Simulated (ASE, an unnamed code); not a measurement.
# CuH5C4N2OF2 (P2_1/c) (120 atoms): cost and accuracy of settings

One fixed geometry of CuH5C4N2OF2 (P2_1/c) (120 atoms) is solved on a ladder of settings. A setting counts as converged where the r.m.s. difference of forces stays under 1 % of the r.m.s. force.

Main program and level: unnamed code; Kohn-Sham DFT, PBE+D4, PAW (set soft_2), plane waves.

## (1) The starting structure

The cell holds 120 atoms: 8 Cu, 40 H, 32 C, 16 N, 8 O and 16 F. Cell: a = 16.132 Å, b = 7.611 Å, c = 10.307 Å, α = 90.0°, β = 115.2°, γ = 90.0°. It derives from CuH5C4N2OF2 (P2_1/c), repeated 2×1×1. CuH5C4N2OF2, space group P2_1/c, structure from the Crystallography Open Database, 2 x 1 x 1 conventional cells; every coordinate displaced by a Gaussian of 0.02 Å; bonds to H set to neutron lengths (C-H 1.089, N-H 1.015, O-H 0.983, B-H 1.19 Å) where the listed ones are shorter.

Before any run, some limits are plain. The main run has no spin polarisation, so moments on Cu can't form in it, and no Hubbard term.

## (2) Plane-wave single point

This run is the reference for what follows, at a cutoff of 420 eV.

Input file input.yaml:

```yaml
crystal:
  lattice:
    - [16.1322, 0.0, 0.0]
    - [0.0, 7.6108, 0.0]
    - [-4.38544, 0.0, 9.32727]
  atoms:
    - { symbol: Cu, position: [0.05763, 0.09685, 0.91987] }
    - { symbol: Cu, position: [0.44491, 0.60088, 0.58185] }
    - { symbol: Cu, position: [0.442, 0.90292, 0.08183] }
    - { symbol: Cu, position: [0.05579, 0.40393, 0.42001] }
    - { symbol: H, position: [0.13709, 0.14669, 0.24864] }
    - { symbol: H, position: [0.36349, 0.65159, 0.25125] }
    - { symbol: H, position: [0.36099, 0.85325, 0.75266] }
    - { symbol: H, position: [0.13886, 0.3489, 0.74941] }
    - { symbol: H, position: [0.29356, 0.13453, 0.45244] }
    - { symbol: H, position: [0.21025, 0.63061, 0.05027] }
    - { symbol: H, position: [0.21194, 0.86065, 0.5555] }
    - { symbol: H, position: [0.28913, 0.36656, 0.94476] }
    - { symbol: H, position: [0.42209, 0.05247, 0.39422] }
    - { symbol: H, position: [0.07762, 0.55853, 0.10609] }
    - { symbol: H, position: [0.07743, 0.94415, 0.60519] }
    - { symbol: H, position: [0.42064, 0.45112, 0.89529] }
    - { symbol: H, position: [0.44296, 0.00816, 0.67365] }
    - { symbol: H, position: [0.05468, 0.51037, 0.82351] }
    - { symbol: H, position: [0.05304, 0.98663, 0.32421] }
    - { symbol: H, position: [0.44633, 0.48426, 0.1783] }
    - { symbol: H, position: [0.46164, 0.21187, 0.65979] }
    - { symbol: H, position: [0.03396, 0.71267, 0.83048] }
    - { symbol: H, position: [0.03313, 0.78555, 0.33241] }
    - { symbol: H, position: [0.46568, 0.2851, 0.17141] }
    - { symbol: C, position: [0.19782, 0.11432, 0.22778] }
    - { symbol: C, position: [0.3033, 0.60798, 0.27365] }
    - { symbol: C, position: [0.30456, 0.88983, 0.76994] }
    - { symbol: C, position: [0.19677, 0.38439, 0.72865] }
    - { symbol: C, position: [0.28161, 0.1044, 0.33741] }
    - { symbol: C, position: [0.21902, 0.60511, 0.16195] }
    - { symbol: C, position: [0.2188, 0.89748, 0.6613] }
    - { symbol: C, position: [0.28041, 0.3984, 0.8395] }
    - { symbol: C, position: [0.35544, 0.0584, 0.31177] }
    - { symbol: C, position: [0.1456, 0.55581, 0.1895] }
    - { symbol: C, position: [0.14576, 0.94286, 0.69035] }
    - { symbol: C, position: [0.35565, 0.45073, 0.81135] }
    - { symbol: C, position: [0.25442, 0.02241, 0.07495] }
    - { symbol: C, position: [0.24269, 0.52159, 0.42723] }
    - { symbol: C, position: [0.24328, 0.97786, 0.92889] }
    - { symbol: C, position: [0.25828, 0.47825, 0.57768] }
    - { symbol: "N", position: [0.18143, 0.07341, 0.09356] }
    - { symbol: "N", position: [0.31896, 0.57063, 0.40843] }
    - { symbol: "N", position: [0.31716, 0.92674, 0.90675] }
    - { symbol: "N", position: [0.18375, 0.42894, 0.59682] }
    - { symbol: "N", position: [0.34339, 0.01448, 0.1777] }
    - { symbol: "N", position: [0.15813, 0.51043, 0.32164] }
    - { symbol: "N", position: [0.15717, 0.98509, 0.8246] }
    - { symbol: "N", position: [0.34178, 0.48624, 0.673] }
    - { symbol: O, position: [0.45543, 0.12246, 0.72799] }
    - { symbol: O, position: [0.04704, 0.62069, 0.77341] }
    - { symbol: O, position: [0.04638, 0.8767, 0.27337] }
    - { symbol: O, position: [0.45252, 0.37587, 0.22454] }
    - { symbol: F, position: [0.47745, 0.13642, 0.06443] }
    - { symbol: F, position: [0.01921, 0.64015, 0.43505] }
    - { symbol: F, position: [0.01906, 0.86541, 0.93554] }
    - { symbol: F, position: [0.48031, 0.36522, 0.56478] }
    - { symbol: F, position: [0.08561, 0.33788, 0.92088] }
    - { symbol: F, position: [0.41609, 0.84017, 0.58312] }
    - { symbol: F, position: [0.41647, 0.66531, 0.07879] }
    - { symbol: F, position: [0.08394, 0.16238, 0.41236] }
    - { symbol: Cu, position: [0.55343, 0.09841, 0.91931] }
    - { symbol: Cu, position: [0.94312, 0.59644, 0.58192] }
    - { symbol: Cu, position: [0.94386, 0.90207, 0.08533] }
    - { symbol: Cu, position: [0.55725, 0.40133, 0.42048] }
    - { symbol: H, position: [0.63386, 0.14976, 0.24448] }
    - { symbol: H, position: [0.86563, 0.6478, 0.25738] }
    - { symbol: H, position: [0.86198, 0.85462, 0.75185] }
    - { symbol: H, position: [0.63899, 0.35325, 0.75003] }
    - { symbol: H, position: [0.79185, 0.13366, 0.4482] }
    - { symbol: H, position: [0.70886, 0.63044, 0.05006] }
    - { symbol: H, position: [0.7095, 0.86848, 0.55413] }
    - { symbol: H, position: [0.79136, 0.36501, 0.94854] }
    - { symbol: H, position: [0.92239, 0.0567, 0.39468] }
    - { symbol: H, position: [0.57506, 0.55219, 0.09964] }
    - { symbol: H, position: [0.57846, 0.94737, 0.60207] }
    - { symbol: H, position: [0.92611, 0.45029, 0.89818] }
    - { symbol: H, position: [0.9436, 0.01341, 0.67582] }
    - { symbol: H, position: [0.55613, 0.50829, 0.82924] }
    [... 36 atom lines left out ...]
    - { symbol: F, position: [0.52007, 0.85955, 0.93828] }
    - { symbol: F, position: [0.98162, 0.36156, 0.566] }
    - { symbol: F, position: [0.58217, 0.33917, 0.91437] }
    - { symbol: F, position: [0.91533, 0.83729, 0.58352] }
    - { symbol: F, position: [0.91476, 0.66291, 0.08005] }
    - { symbol: F, position: [0.58272, 0.16279, 0.41648] }
kpoints:
  mp_grid: { grid: [1, 2, 2] }
hamiltonian:
  xc: pbe
  dispersion: d4
scf:
  occupations: { method: fermi_dirac, width: 0.05 }
output:
  forces: true
  stress: true
  populations: true
  dos:
    method: { smearing: { sigma: 0.1 } }
    de: 0.1
    projected: { site_lists: { C: [C], Cu: [Cu], F: [F], H: [H], "N": ["N"] } }
  eigenvalues: true
  write_density: true
  write_potential: true
  volumetric_format: npy
  elf: true
```

Started as:

```console
$ dft run input.yaml --threads 4 --pin off --max-ram 8192MiB --backend cpu --events-out ev --progress --plain --runs-dir out
```

Numbers of over 12 decimals in the logs are rounded to 6 here.

Output:

```text
Engine: dft, aarch64-unknown-linux-gnu
Pseudopotentials: kind: paw
Pseudopotential: Cu, paw, valence charge 19, recommended cutoff 420 eV (normal), Cu.paw
Pseudopotential: H, paw, valence charge 1, recommended cutoff 420 eV (normal), H.paw
Pseudopotential: C, paw, valence charge 4, recommended cutoff 420 eV (normal), C.paw
Pseudopotential: N, paw, valence charge 5, recommended cutoff 420 eV (normal), N.paw
Pseudopotential: O, paw, valence charge 6, recommended cutoff 420 eV (normal), O.paw
Pseudopotential: F, paw, valence charge 7, recommended cutoff 420 eV (normal), F.paw
[... 5 lines on functional and potentials left out ...]
Crystal: 120 atoms, lattice volume = 1145.192 Å³
Basis set: ecut = 420 eV, 22385 PW (Γ), exchange–correlation on 216×108×144 points (8 copies of the dense FFT grid, shifted against one another)
Bands: 400, of which v1, the nominal top of the filled ones, is band 280 counted from 1 (279 counted from 0)
Symmetry: 1 space group operations
Space group: P1 (ITA 1), of the structure as read, at distance tolerance 1.0e-4 Å
k-points: 4
[... 13 lines on functional and potentials left out ...]
Initial density: superposition of atomic densities (neutral atoms: chi_scale 0, normalization atom), corrected by the library's trained network
Initial wavefunctions: pseudopotential atomic-orbital guess
Functional: x = pbe(κ = 0.804, μ = 0.219515), c = pbe(β = 0.066725)
SCF iter   1: F=—  HF=-85285.312567 eV  |F-HF|=—  |Δ(HF+E_count)|=         —  Δρ=1.15e-2  dr2=1.79e0  ethr=1.77e-3  ⟨swp⟩=5.0  Hψ=6031  notcnv=0  defer=407
preconditioner: auto → LDOS  [metal: Δε(μ)=0.006 eV  Ē_g=15.479 eV  σ=0.050 eV  W_gap=0.03  n_scr=266 (ndim 8)  ℏωp=24.4 eV  f_vac=0.163  D(μ)=48.66/eV (n_scr^D=416)  β→1.0]
SCF iter   2: F=—  HF=-85285.094327 eV  |F-HF|=—  |Δ(HF+E_count)|=   2.18e-1  Δρ=8.41e-3  dr2=6.35e-1  ethr=3.20e-4  ⟨swp⟩=3.0  Hψ=2738  notcnv=0  defer=432
SCF iter   3: F=—  HF=-85285.080591 eV  |F-HF|=—  |Δ(HF+E_count)|=   1.37e-2  Δρ=6.23e-3  dr2=3.28e-1  ethr=1.13e-4  ⟨swp⟩=2.0  Hψ=2000  notcnv=0  defer=432
SCF iter   4: F=—  HF=-85285.045526 eV  |F-HF|=—  |Δ(HF+E_count)|=   3.51e-2  Δρ=4.80e-3  dr2=2.53e-1  ethr=5.86e-5  ⟨swp⟩=1.0  Hψ=1168  notcnv=0  defer=432
SCF iter   5: F=—  HF=-85285.028570 eV  |F-HF|=—  |Δ(HF+E_count)|=   1.70e-2  Δρ=3.60e-3  dr2=1.26e-1  ethr=4.52e-5  ⟨swp⟩=1.0  Hψ=1168  notcnv=0  defer=432
SCF iter   6: F=—  HF=-85285.018384 eV  |F-HF|=—  |Δ(HF+E_count)|=   1.02e-2  Δρ=2.70e-3  dr2=6.22e-2  ethr=2.24e-5  ⟨swp⟩=2.0  Hψ=1856  notcnv=0  defer=416
SCF iter   7: F=—  HF=-85285.014632 eV  |F-HF|=—  |Δ(HF+E_count)|=   3.75e-3  Δρ=1.76e-3  dr2=2.84e-2  ethr=1.11e-5  ⟨swp⟩=1.0  Hψ=1184  notcnv=0  defer=416
SCF iter   8: F=—  HF=-85285.014405 eV  |F-HF|=—  |Δ(HF+E_count)|=   2.27e-4  Δρ=1.33e-3  dr2=1.66e-2  ethr=5.08e-6  ⟨swp⟩=2.0  Hψ=1815  notcnv=0  defer=416
SCF iter   9: F=—  HF=-85285.013354 eV  |F-HF|=—  |Δ(HF+E_count)|=   1.05e-3  Δρ=8.72e-4  dr2=7.65e-3  ethr=2.97e-6  ⟨swp⟩=1.0  Hψ=1184  notcnv=0  defer=416
SCF iter  10: F=—  HF=-85285.012953 eV  |F-HF|=—  |Δ(HF+E_count)|=   4.01e-4  Δρ=5.88e-4  dr2=2.71e-3  ethr=1.37e-6  ⟨swp⟩=2.2  Hψ=1800  notcnv=0  defer=416
[...]
SCF iter  14: F=—  HF=-85285.012995 eV  |F-HF|=—  |Δ(HF+E_count)|=   4.73e-4  Δρ=5.42e-5  dr2=3.06e-5  ethr=9.78e-9  ⟨swp⟩=1.5  Hψ=1187  notcnv=0  defer=416
SCF iter  15: F=—  HF=-85285.012995 eV  |F-HF|=—  |Δ(HF+E_count)|=   7.50e-7  Δρ=4.33e-5  dr2=1.94e-5  ethr=5.46e-9  ⟨swp⟩=1.0  Hψ=1184  notcnv=0  defer=416
SCF iter  16: F=—  HF=-85285.012996 eV  |F-HF|=—  |Δ(HF+E_count)|=   3.25e-7  Δρ=3.80e-5  dr2=1.53e-5  ethr=3.47e-9  ⟨swp⟩=2.0  Hψ=1420  notcnv=0  defer=416
SCF iter  17: F=—  HF=-85285.012995 eV  |F-HF|=—  |Δ(HF+E_count)|=   4.79e-7  Δρ=2.29e-5  dr2=5.26e-6  ethr=2.73e-9  ⟨swp⟩=2.0  Hψ=1475  notcnv=0  defer=416
SCF iter  18: F=—  HF=-85285.012995 eV  |F-HF|=—  |Δ(HF+E_count)|=   9.52e-9  Δρ=1.48e-5  dr2=2.06e-6  ethr=9.40e-10  ⟨swp⟩=2.0  Hψ=1462  notcnv=0  defer=416
SCF iter  19: F=—  HF=-85285.012995 eV  |F-HF|=—  |Δ(HF+E_count)|=   9.67e-8  Δρ=1.08e-5  dr2=1.09e-6  ethr=3.67e-10  ⟨swp⟩=2.0  Hψ=1386  notcnv=0  defer=416
SCF iter  20: F=—  HF=-85285.012995 eV  |F-HF|=—  |Δ(HF+E_count)|=   2.52e-8  Δρ=8.62e-6  dr2=7.07e-7  ethr=1.95e-10  ⟨swp⟩=1.5  Hψ=1251  notcnv=0  defer=416
SCF iter  21: F=—  HF=-85285.012995 eV  |F-HF|=—  |Δ(HF+E_count)|=   3.20e-8  Δρ=5.84e-6  dr2=2.98e-7  ethr=1.26e-10  ⟨swp⟩=2.0  Hψ=1535  notcnv=0  defer=416
SCF iter  22: F=—  HF=-85285.012995 eV  |F-HF|=—  |Δ(HF+E_count)|=   1.42e-8  Δρ=3.38e-6  dr2=1.02e-7  ethr=5.33e-11  ⟨swp⟩=2.0  Hψ=1418  notcnv=0  defer=416
SCF iter  23: F=-85285.012995 eV  HF=-85285.012995 eV  |F-HF|=3.59e-8  |Δ(HF+E_count)|=   4.10e-9  Δρ=2.07e-6  dr2=4.33e-8  ethr=1.79e-11  ⟨swp⟩=18.0  Hψ=12938  notcnv=0
SCF 1 converged in 23 iterations: F = -85285.012995 eV  dr2 = 4.33e-8
  greatest PAW one-centre occupation: 1.000 electrons in one spin orbital (limit 2), on the Cu atom at site 3 (counted from 0), in its partial waves of l = 0
SCF converged after 23 iterations
Free energy (F): -85285.012995 eV
Harris-Foulkes:  -85285.012995 eV  (|F-HF|=3.59e-8)
Internal energy: -85284.628229 eV  (E = F + TS)
E sigma→0 (E₀):  -85284.820612 eV
Entropy (-TS):   -0.384766 eV (-3.206 meV/atom)
Fermi energy:    3.598888 eV
--- Per-component energies (eV) ---
  E_band       = -7129.121136
  E_kinetic    = 12614.483913
  E_local      = -86113.853140  (includes V_loc(G=0)·N_el)
  E_nonlocal   = 6394.516139
  E_hartree    = 36162.123185
  E_xc         = -5395.984714
  E_vxc        = -6839.924054  (∫ρ·V_xc dr)
  E_paw        = -23020.174058  (= ΣΔE_a)
  E_vpaw       = -5508.636791  (= ΣTr[D̂ρ^β])
  E_aug_tail   = 0.006024  (compensation charges beyond the density's cutoff)
  E_ewald      = -25914.750071
  E_disp       = -10.995507  (pairwise vdW)
  E_smearing   = -0.384766  (= −TS)
  E_closure    = -0.000000  (closes the sum)
  Σ components = -85285.012995   (vs F -85285.012995, Δ=0.00e0)
--- Forces (eV/Å), atoms counted from 1 ---
  atom   1  Cu     0.03071025     0.24549104    -0.04544653
  atom   2  Cu    -0.44118428    -0.03366890    -0.32149958
  atom   3  Cu    -0.20606784    -0.01452489    -0.25165045
  atom   4  Cu     0.50672838    -0.28310711     0.15401546
  atom   5  H      0.78192292     0.00770433    -0.25409462
  atom   6  H     -1.21647944    -0.53196966     0.54427070
  atom   7  H      1.91715278    -0.50873291    -0.06429667
  atom   8  H     -0.41515591    -0.25696064    -0.27443404
  atom   9  H      0.26104934    -0.27453700    -1.46897037
  atom  10  H     -0.31993324    -0.00293560     0.82791481
  atom  11  H     -0.27550377     0.16130183    -0.28496697
  atom  12  H     -0.13501497    -0.12352787     0.98791489
  atom  13  H      1.06755762    -0.04092177     0.95576018
  atom  14  H     -0.65982344    -0.17694270    -0.42252713
[...]
atom 119  F     -0.07013370    -0.46016258     0.11247035
  atom 120  F      0.14447609    -0.75716869    -0.02057609
  max |Σ_I F_I| component: 2.60e-5 eV/Å
--- Stress (GPa, compression-positive) ---
        1.859585      -0.303322       1.506765
       -0.303322       2.909828       0.060750
        1.506758       0.060750       1.503465
  P = ⅓ Tr σ = 2.0910 GPa (20.910 kbar)
--- Band table (eV) ---
  k-point 0: bands = ["-108.4786", "-108.4256", "-108.3968", "-108.3612", [... 384 levels ...], "14.1451", "14.1958", "14.2378", "14.2664", "14.3115", "14.3231", "14.4066", "14.4746", "14.5279", "14.5523", "14.5875", "14.6326"]
[...]
--- Löwdin populations: 120 sites ---
  site symbol       q [e]
     0     Cu     17.8085
     1     Cu     17.8015
     2     Cu     17.7929
[...]
119      F      7.6151
  spilling = 0.008700 (of n_electrons = 560.000000)
```

Elapsed: 1.8 min, on 4 threads of Arm Neoverse V2, shared host; peak memory 6 GiB.

The program notes that it cut back its work space to fit the memory limit.

Numbers from this run:

* free energy: -85285.0130 eV
* free energy per atom: -710.7084 eV/atom
* SCF cycles: 23
* pressure: 2.091 GPa
* r.m.s. force component: 0.9262 eV/Å
* longest force: 3.711 eV/Å
* Fermi energy: 3.599 eV
* levels partly filled by over 2 per cent: 31
* spilling of the projection: 0.0087

The r.m.s. force component of 0.93 eV/Å and the pressure of 2.1 GPa set the scale for the differences below.

## (3) Accuracy high

The program's preset is set to high. The cutoff stays at 420 eV, so this doesn't test the plane-wave basis.

input.yaml, the sections that differ from step 2:

```yaml
output:
  forces: true
  stress: true
  populations: true
  dos:
    method: { smearing: { sigma: 0.15 } }
    de: 0.1
    projected: { site_lists: { C: [C], Cu: [Cu], F: [F], H: [H], "N": ["N"] } }
  eigenvalues: true
accuracy: high
# crystal, kpoints, hamiltonian, scf: as in step 2
```

Output:

```text
[...]
Crystal: 120 atoms, lattice volume = 1145.192 Å³
Basis set: ecut = 420 eV, 22385 PW (Γ), exchange–correlation on 250×120×160 points (8 copies of the dense FFT grid, shifted against one another)
Bands: 400, of which v1, the nominal top of the filled ones, is band 280 counted from 1 (279 counted from 0)
Symmetry: 1 space group operations
[...]
k-points: 4
[...]
SCF iter   1: F=—  HF=-85285.312797 eV  |F-HF|=—  |Δ(HF+E_count)|=         —  Δρ=1.15e-2  dr2=1.79e0  ethr=1.77e-3  ⟨swp⟩=5.0  Hψ=6031  notcnv=0  defer=407
[...]
SCF iter  27: F=—  HF=-85285.012995 eV  |F-HF|=—  |Δ(HF+E_count)|=  3.06e-10  Δρ=4.43e-7  dr2=1.80e-9  ethr=1.29e-12  ⟨swp⟩=2.0  Hψ=1800  notcnv=0
SCF iter  28: F=-85285.012995 eV  HF=-85285.012995 eV  |F-HF|=9.17e-10  |Δ(HF+E_count)|=  5.82e-11  Δρ=3.40e-7  dr2=1.17e-9  ethr=1.00e-12  ⟨swp⟩=3.0  Hψ=3840  notcnv=0
SCF 1 converged in 28 iterations: F = -85285.012995 eV  dr2 = 1.17e-9
[...]
SCF converged after 28 iterations
Free energy (F): -85285.012995 eV
[...]
Internal energy: -85284.628230 eV  (E = F + TS)
E sigma→0 (E₀):  -85284.820613 eV
Entropy (-TS):   -0.384765 eV (-3.206 meV/atom)
Fermi energy:    3.598850 eV
[...]
Σ components = -85285.012995   (vs F -85285.012995, Δ=0.00e0)
--- Forces (eV/Å), atoms counted from 1 ---
  atom   1  Cu     0.03070048     0.24549143    -0.04543735
  atom   2  Cu    -0.44119359    -0.03367308    -0.32149814
  atom   3  Cu    -0.20607088    -0.01452797    -0.25166766
  atom   4  Cu     0.50671519    -0.28309705     0.15402466
[...]
atom 120  F      0.14446658    -0.75714487    -0.02058649
  max |Σ_I F_I| component: 1.42e-5 eV/Å
--- Stress (GPa, compression-positive) ---
        1.859617      -0.303333       1.506770
       -0.303334       2.909880       0.060751
        1.506765       0.060751       1.503525
  P = ⅓ Tr σ = 2.0910 GPa (20.910 kbar)
--- Band table (eV) ---
[...]
--- Löwdin populations: 120 sites ---
  site symbol       q [e]
     0     Cu     17.8085
     1     Cu     17.8015
     2     Cu     17.7929
[...]
119      F      7.6151
  spilling = 0.008700 (of n_electrons = 560.000000)
```

The job ended after 2 min (4 threads; peak memory 6.1 GiB).

Forces differ from the reference by 0.014 meV/Å r.m.s., 0.0015 % of their size, well within a tolerance of 1 %.

## (4) K-mesh 2×3×3

A denser mesh tests the sampling of the Brillouin zone.

Edit input.yaml of step 3 so:

```diff
@@ -8,3 +8,3 @@
 kpoints:
-  mp_grid: { grid: [1, 2, 2] }
+  mp_grid: { grid: [2, 3, 3] }
 hamiltonian:
@@ -23,2 +23 @@
   eigenvalues: true
-accuracy: high
```

Output:

```text
[...]
Crystal: 120 atoms, lattice volume = 1145.192 Å³
Basis set: ecut = 420 eV, 22385 PW (Γ), exchange–correlation on 216×108×144 points (8 copies of the dense FFT grid, shifted against one another)
Bands: 400, of which v1, the nominal top of the filled ones, is band 280 counted from 1 (279 counted from 0)
Symmetry: 1 space group operations
[...]
k-points: 10 of 18 (time reversal used)
[...]
SCF iter   1: F=—  HF=-85285.313558 eV  |F-HF|=—  |Δ(HF+E_count)|=         —  Δρ=1.16e-2  dr2=1.81e0  ethr=1.77e-3  ⟨swp⟩=5.0  Hψ=15044  notcnv=0  defer=1034
[...]
SCF iter  23: F=—  HF=-85285.014710 eV  |F-HF|=—  |Δ(HF+E_count)|=   1.16e-8  Δρ=3.22e-6  dr2=1.08e-7  ethr=4.05e-11  ⟨swp⟩=2.0  Hψ=3336  notcnv=0  defer=1040
SCF iter  24: F=-85285.014710 eV  HF=-85285.014710 eV  |F-HF|=9.44e-8  |Δ(HF+E_count)|=  4.37e-11  Δρ=3.09e-6  dr2=9.87e-8  ethr=1.79e-11  ⟨swp⟩=13.5  Hψ=23030  notcnv=0
SCF 1 converged in 24 iterations: F = -85285.014710 eV  dr2 = 9.87e-8
[...]
SCF converged after 24 iterations
Free energy (F): -85285.014710 eV
[...]
Internal energy: -85284.629946 eV  (E = F + TS)
E sigma→0 (E₀):  -85284.822328 eV
Entropy (-TS):   -0.384764 eV (-3.206 meV/atom)
Fermi energy:    3.600194 eV
[...]
Σ components = -85285.014710   (vs F -85285.014710, Δ=0.00e0)
--- Forces (eV/Å), atoms counted from 1 ---
  atom   1  Cu     0.02829080     0.24423050    -0.04498605
  atom   2  Cu    -0.43666812    -0.03188961    -0.32354141
  atom   3  Cu    -0.20341496    -0.01377869    -0.25161108
  atom   4  Cu     0.50343090    -0.28171295     0.15421163
[...]
atom 120  F      0.14639682    -0.76081296    -0.02342886
  max |Σ_I F_I| component: 8.52e-5 eV/Å
--- Stress (GPa, compression-positive) ---
        1.855193      -0.303047       1.512818
       -0.303047       2.907849       0.060785
        1.512812       0.060785       1.509001
  P = ⅓ Tr σ = 2.0907 GPa (20.907 kbar)
--- Band table (eV; the first three rows and the last of 10) ---
[...]
--- Löwdin populations: 120 sites ---
  site symbol       q [e]
     0     Cu     17.8084
     1     Cu     17.8015
     2     Cu     17.7929
[...]
119      F      7.6149
  spilling = 0.008699 (of n_electrons = 560.000000)
```

The job ended after 8.4 min (4 threads; peak memory 4.7 GiB).

Forces differ from the reference by 1.8 meV/Å r.m.s., 0.19 % of their size, well within a tolerance of 1 %. It took 8.4 min and 24 cycles; the reference's time can't be set against it, since the two runs asked for unlike analyses.

(Continued in part 2 of 3.)

[Logs are printed without paths, hosts, clocks, repeated set-up lines and the standing remarks that a program may print on its own settings, such as how far it seeks lower states.]

[Hosts, paths, dates, database ids (printed as entryN), source tags and the programs' standing remarks are cut or masked in the printed files.]
